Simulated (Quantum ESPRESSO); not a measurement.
# The states of the two spins in CuH2O2 (Spertiniite)

Where do the states of the two spins of CuH2O2 (Spertiniite) lie?

Calculated with Quantum ESPRESSO 7.5; LDA with U = 6 eV on Cu d (ortho-atomic projectors); plane waves with GBRV 1.5 LDA potentials, no spin-orbit coupling.

### Step 1. The starting structure

Symmetry: Cmc2_1, No. 36, orthorhombic system. The conventional cell has a = 2.947 Å, b = 10.593 Å, c = 5.256 Å, α = 90.00°, β = 90.00°, γ = 90.00°. Nearest to Cu lie 5 O at 1.95 to 2.36 Å. Nearest to H lie 1 O at 1.00 Å. H has 1 O at 1.07 Å nearest. Nearest to O lie 2 H at 1.00 to 1.92 Å and 2 Cu at 1.97 Å. Nearest to O lie 1 H at 1.07 Å and 3 Cu at 1.95 to 2.36 Å. Farther neighbours and most contacts between anions are not listed.

The cell comes from the Crystallography Open Database.

### Step 2. Ground-state run

This state came out lowest in a comparison of starts that is told elsewhere.

The input, pw.in:

```
&CONTROL
  calculation = 'scf'
  prefix = 'pwscf'
  outdir = './tmp'
  pseudo_dir = './pseudo'
  disk_io = 'low'
/
&SYSTEM
  ibrav = 0
  celldm(1) = 8
  nat = 10
  ntyp = 3
  ecutwfc = 40
  ecutrho = 280
  nbnd = 51
  occupations = 'smearing'
  smearing = 'fd'
  degauss = 0.00367493
  nspin = 2
  starting_magnetization(1) = 0.0526
  starting_magnetization(2) = 0
  starting_magnetization(3) = 0
/
&ELECTRONS
  conv_thr = 2d-08
  electron_maxstep = 150
  mixing_beta = 0.3
/
ATOMIC_SPECIES
Cu     63.5460 cu_lda_v1.2.uspp.F.UPF
H       1.0080 h_lda_v1.4.uspp.F.UPF
O      15.9990 o_lda_v1.2.uspp.F.UPF
CELL_PARAMETERS alat
   0.3480757413678   -1.2511168023850    0.0000000000000
   0.3480757413678    1.2511168023850    0.0000000000000
   0.0000000000000    0.0000000000000    1.2416445501854
ATOMIC_POSITIONS crystal
Cu      0.8180000000    0.1820000000    0.2500000000
Cu      0.1820000000    0.8180000000    0.7500000000
H       0.4942000000    0.5058000000    0.4118000000
H       0.5058000000    0.4942000000    0.9118000000
H       0.0999000000    0.9001000000    0.1914000000
H       0.9001000000    0.0999000000    0.6914000000
O       0.4417000000    0.5583000000    0.2534000000
O       0.5583000000    0.4417000000    0.7534000000
O       0.2006000000    0.7994000000    0.1967000000
O       0.7994000000    0.2006000000    0.6967000000
K_POINTS automatic
8 8 4 0 0 0
HUBBARD {ortho-atomic}
U Cu-3d 6.0000
```

Command:

```
> OMP_NUM_THREADS=1 mpirun -n 4 pw.x -nk 4 -in pw.in > pw.out
```

The program printed:

```text
Program PWSCF v.7.5 starts

     Message from routine setup:
     using ibrav=0 with symmetry is DISCOURAGED, use correct ibrav instead

     K-points division:     npool     =       4
     Subspace diagonalization in iterative solution of the eigenvalue problem:

     bravais-lattice index     =            0
     lattice parameter (alat)  =       8.0000  a.u.
     unit-cell volume          =     553.6928 (a.u.)^3
     number of atoms/cell      =           10
     number of atomic types    =            3
     number of electrons       =        66.00
     number of Kohn-Sham states=           51
     kinetic-energy cutoff     =      40.0000  Ry
     charge density cutoff     =     280.0000  Ry
     scf convergence threshold =      2.0E-08
     mixing beta               =       0.3000
     number of iterations used =            8  plain     mixing
     Exchange-correlation= SLA  PZ   NOGX NOGC
                           (   1   1   0   0   0   0   0)
     Hubbard projectors: ortho-atomic
     Hubbard parameters of DFT+U (Dudarev formulation) in eV:
     U(Cu-3d) =  6.0000

     Internal variables: lda_plus_u =T, lda_plus_u_kind = 0

     Internal variables: orbital_resolved =F, hub_pot_fix =F, apply_U = F

     celldm(1)=   8.000000  celldm(2)=   0.000000  celldm(3)=   0.000000
     celldm(4)=   0.000000  celldm(5)=   0.000000  celldm(6)=   0.000000

     crystal axes: (cart. coord. in units of alat)
               a(1) = (   0.348076  -1.251117   0.000000 )
               a(2) = (   0.348076   1.251117   0.000000 )
               a(3) = (   0.000000   0.000000   1.241645 )

     reciprocal axes: (cart. coord. in units 2 pi/alat)
               b(1) = (  1.436469 -0.399643  0.000000 )
               b(2) = (  1.436469  0.399643 -0.000000 )
               b(3) = ( -0.000000  0.000000  0.805383 )

     PseudoPot. # 1 for Cu read from file:
     cu_lda_v1.2.uspp.F.UPF
     Pseudo is Ultrasoft + core correction, Zval = 19.0

     PseudoPot. # 2 for H  read from file:
     h_lda_v1.4.uspp.F.UPF
     Pseudo is Ultrasoft, Zval =  1.0

     PseudoPot. # 3 for O  read from file:
     o_lda_v1.2.uspp.F.UPF
     Pseudo is Ultrasoft + core correction, Zval =  6.0

     atomic species   valence    mass     pseudopotential
     Cu               19.00    63.54600     Cu( 1.00)
     H                 1.00     1.00800     H ( 1.00)
     O                 6.00    15.99900     O ( 1.00)

     Starting magnetic structure
     atomic species   magnetization
     Cu              0.053
     H               0.000
     O               0.000

      4 Sym. Ops. (no inversion) found ( 2 have fractional translation)

   Cartesian axes

     site n.     atom                  positions (alat units)
         1        Cu     tau(   1) = (   0.3480757  -0.7957103   0.3104111  )
         2        Cu     tau(   2) = (   0.3480757   0.7957103   0.9312334  )
         3        H      tau(   3) = (   0.3480757   0.0145130   0.5113092  )
         4        H      tau(   4) = (   0.3480757  -0.0145130   1.1321315  )
         5        H      tau(   5) = (   0.3480757   1.0011437   0.2376508  )
         6        H      tau(   6) = (   0.3480757  -1.0011437   0.8584730  )
         7        O      tau(   7) = (   0.3480757   0.1458802   0.3146327  )
         8        O      tau(   8) = (   0.3480757  -0.1458802   0.9354550  )
         9        O      tau(   9) = (   0.3480757   0.7491687   0.2442315  )
        10        O      tau(  10) = (   0.3480757  -0.7491687   0.8650538  )

     number of k points=    63  Fermi-Dirac smearing, width (Ry)=  0.0037
                       cart. coord. in units 2pi/alat
        k(    1) = (   0.0000000   0.0000000   0.0000000), wk =   0.0039062
        k(    2) = (   0.0000000   0.0000000   0.2013459), wk =   0.0078125
        k(    3) = (   0.0000000   0.0000000  -0.4026917), wk =   0.0039062
        k(    4) = (   0.1795586   0.0499554   0.0000000), wk =   0.0156250
        k(    5) = (   0.1795586   0.0499554   0.2013459), wk =   0.0312500
        [... 58 further k-points ...]

     Dense  grid:    43839 G-vectors     FFT dimensions: (  60,  60,  54)

     Smooth grid:    18841 G-vectors     FFT dimensions: (  45,  45,  40)

     Check: negative core charge=   -0.000003
     Generating pointlists ...
     new r_m :   0.1899 (alat units)  1.5188 (a.u.) for type    1
     new r_m :   0.0976 (alat units)  0.7805 (a.u.) for type    2
     new r_m :   0.0976 (alat units)  0.7805 (a.u.) for type    3

     Initial potential from superposition of free atoms

     starting charge      64.0000, renormalised to      66.0000

     STARTING HUBBARD OCCUPATIONS:

     =================== HUBBARD OCCUPATIONS ===================
     ------------------------ ATOM    1 ------------------------
     Tr[ns(  1)] (up, down, total) =   5.00000  3.00000  8.00000
     Atomic magnetic moment for atom   1 =   2.00000
     [... lines left out ...]
     ------------------------ ATOM    2 ------------------------
     Tr[ns(  2)] (up, down, total) =   5.00000  3.00000  8.00000
     Atomic magnetic moment for atom   2 =   2.00000
     [... lines left out ...]
     Number of occupied Hubbard levels =   16.0000

     Atomic wfc used for Hubbard projectors are orthogonalized

     Starting wfcs are   46 randomized atomic wfcs +    5 random wfcs

     Self-consistent Calculation

     iteration #  1     ecut=    40.00 Ry     beta= 0.30
     Davidson diagonalization with overlap
     ethr =  1.00E-02,  avg # of iterations =  6.7

     =================== HUBBARD OCCUPATIONS ===================
     ------------------------ ATOM    1 ------------------------
     Tr[ns(  1)] (up, down, total) =   4.90345  4.07439  8.97784
     Atomic magnetic moment for atom   1 =   0.82906
     [... lines left out ...]
     ------------------------ ATOM    2 ------------------------
     Tr[ns(  2)] (up, down, total) =   4.90345  4.07439  8.97784
     Atomic magnetic moment for atom   2 =   0.82906
     [... lines left out ...]
     Number of occupied Hubbard levels =   17.9557

     total energy              =    -940.36757998 Ry
     estimated scf accuracy    <       1.22478977 Ry

     total magnetization       =     2.00 Bohr mag/cell
     absolute magnetization    =     2.26 Bohr mag/cell

     iteration #  2     ecut=    40.00 Ry     beta= 0.30
     Davidson diagonalization with overlap
     ethr =  1.86E-03,  avg # of iterations =  2.0

     total energy              =    -940.60470422 Ry
     estimated scf accuracy    <       0.14877065 Ry

     total magnetization       =     2.00 Bohr mag/cell
     absolute magnetization    =     2.09 Bohr mag/cell

     [... further iterations left out ...]

     iteration # 13     ecut=    40.00 Ry     beta= 0.30
     Davidson diagonalization with overlap
     ethr =  1.63E-10,  avg # of iterations =  2.0

     total energy              =    -940.60810868 Ry
     estimated scf accuracy    <       0.00000003 Ry

     total magnetization       =     2.00 Bohr mag/cell
     absolute magnetization    =     2.13 Bohr mag/cell

     iteration # 14     ecut=    40.00 Ry     beta= 0.30
     Davidson diagonalization with overlap
     ethr =  4.30E-11,  avg # of iterations =  1.9

     Magnetic moment per site  (integrated on atomic sphere of radius R)
     atom   1 (R=0.190)  charge= 16.3959  magn=  0.7254
     atom   2 (R=0.190)  charge= 16.3959  magn=  0.7254
     atom   3 (R=0.098)  charge=  0.3861  magn= -0.0002
     atom   4 (R=0.098)  charge=  0.3861  magn= -0.0002
     atom   5 (R=0.098)  charge=  0.3337  magn=  0.0035
     atom   6 (R=0.098)  charge=  0.3337  magn=  0.0035
     atom   7 (R=0.098)  charge=  2.0686  magn=  0.0618
     atom   8 (R=0.098)  charge=  2.0686  magn=  0.0618
     atom   9 (R=0.098)  charge=  2.0572  magn=  0.0595
     atom  10 (R=0.098)  charge=  2.0572  magn=  0.0595

     End of self-consistent calculation

     =================== HUBBARD OCCUPATIONS ===================
     ------------------------ ATOM    1 ------------------------
     Tr[ns(  1)] (up, down, total) =   4.94885  4.23655  9.18540
     Atomic magnetic moment for atom   1 =   0.71230
     [... lines left out ...]
     ------------------------ ATOM    2 ------------------------
     Tr[ns(  2)] (up, down, total) =   4.94885  4.23655  9.18540
     Atomic magnetic moment for atom   2 =   0.71230
     [... lines left out ...]
     Number of occupied Hubbard levels =   18.3708

     Number of k-points >= 100: set verbosity='high' to print the bands.

     the Fermi energy is     6.1888 ev

!    total energy              =    -940.60810869 Ry
     estimated scf accuracy    <       0.00000001 Ry
     smearing contrib. (-TS)   =      -0.00000001 Ry
     internal energy E=F+TS    =    -940.60810868 Ry

     The total energy is F=E-TS. E is the sum of the following terms:
     one-electron contribution =    -838.48475107 Ry
     hartree contribution      =     445.87846712 Ry
     xc contribution           =    -107.76980975 Ry
     ewald contribution        =    -440.37103455 Ry
     Hubbard energy            =       0.13901957 Ry

     total magnetization       =     2.00 Bohr mag/cell
     absolute magnetization    =     2.13 Bohr mag/cell

     convergence has been achieved in  14 iterations

=------------------------------------------------------------------------------=
   JOB DONE.
=------------------------------------------------------------------------------=
```

Elapsed: 76 s, on 4 MPI ranks of AMD EPYC 9R14 (Zen 4), shared host; peak memory 0.79 GiB; 5.1 min of CPU time.

Spin moment in the atom's sphere by atom:

```csv
atom,spin moment in the atom's sphere (μB)
Cu1,0.725
Cu2,0.725
H3,0.000
H4,0.000
H5,0.004
H6,0.004
O7,0.062
O8,0.062
O9,0.059
O10,0.059
```

This step gave:

```yaml
smearing_term_ts: 1.72e-7 eV
magnetization: 2 μB
absolute_magnetization: 2.132 μB
final_state: ferromagnetic
```

(Continued in part 2 of 2.)

[Logs and program files are shortened in this print: banners, set-up blocks, solver, clock and traceback lines can be left out without a mark of their own.]

[Logs are printed without paths, hosts, clocks, repeated set-up lines and the standing remarks that a program may print on its own settings, such as how far it seeks lower states.]

[Hosts, paths, dates, database ids (printed as entryN), source tags and the programs' standing remarks are cut or masked in the printed files.]

[Where a cell is said to come from a database of computed structures, the database is the Materials Project.]
